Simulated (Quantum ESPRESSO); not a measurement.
## ZnS: electronic free energy of the static lattice less the lowest against volume, fitted and tested on a withheld row

The database entry behind the starting cell differs from later determinations by our own check (about 0.1 % short), so it need not match the best structure at ambient conditions.

System: ZnS, 1 Zn and 1 S in the cell, space group F-43m. From the study “ZnS (F-43m): the optical phonon under strain”.

Method: DFT LDA, scalar-relativistic, plane waves, PseudoDojo norm-conserving pseudopotentials (Quantum ESPRESSO 7.5). Settings shared by all rows: cutoff 92 Ry, 8×8×8 k-mesh, fixed occupations, SCF threshold 1.00e-12 Ry.

Each row is one run; the cell is scaled evenly and the fractional positions agree within 0.0002.

Results; the value marked ? is withheld (times on 4 MPI ranks of Arm Neoverse V1, shared host):

```
volume (Å³/atom)  electronic free energy of the static lattice less the lowest (meV/atom)   time
          17.468                                                                    19.92  9.8 s
          18.026                                                                        ?  9.9 s
          18.583                                                                     0.00   10 s
          19.141                                                                     4.19   11 s
          19.698                                                                    15.95   10 s
```

Q: Choose a law, fit it, and give the withheld electronic free energy of the static lattice less the lowest (volume = 18.026 Å³/atom).

**Law.** Energy against volume follows the Birch–Murnaghan form, which is a polynomial in the Eulerian strain: second order (which fixes B′ at 4), a parabola in t = (V/18.583)^(−2/3) − 1. In symbols, E = c0 + c1 t + c2 t², with electronic free energy of the static lattice less the lowest in meV/atom.

**Fit.** Least squares on 4 rows gives c0 = 0.019529, c1 = 4.7651 and c2 = 11105.8.

```
volume (Å³/atom)          t  computed     fit  computed − fit
          17.468   0.042114     19.92  19.917           0.003
          18.583          0      0.00   0.020          -0.020
          19.141   -0.01953      4.19   4.163           0.027
          19.698  -0.038102     15.95  15.961          -0.011
```

The slope vanishes at t = -2.15e-4, so the minimum lies at V = 18.583 × (1 + t)^(−3/2) = 18.59 Å³/atom. There B = V d²E/dV² = (4/9)(1 + t)² (d²E/dt²) / V = 85 GPa.

**Prediction.** At volume = 18.026 Å³/atom, t = 0.020495, so the law predicts 4.782 meV/atom. The computed value is 4.71 meV/atom, 0.072 below the prediction. The row lies between fitted rows, so this is an interpolation.

[Host names and launcher messages were left out of these logs when they were recorded.]

[Logs are printed without paths, hosts, clocks, repeated set-up lines and the standing remarks that a program may print on its own settings, such as how far it seeks lower states.]

[Hosts, paths, dates, database ids (printed as entryN), source tags and the programs' standing remarks are cut or masked in the printed files.]
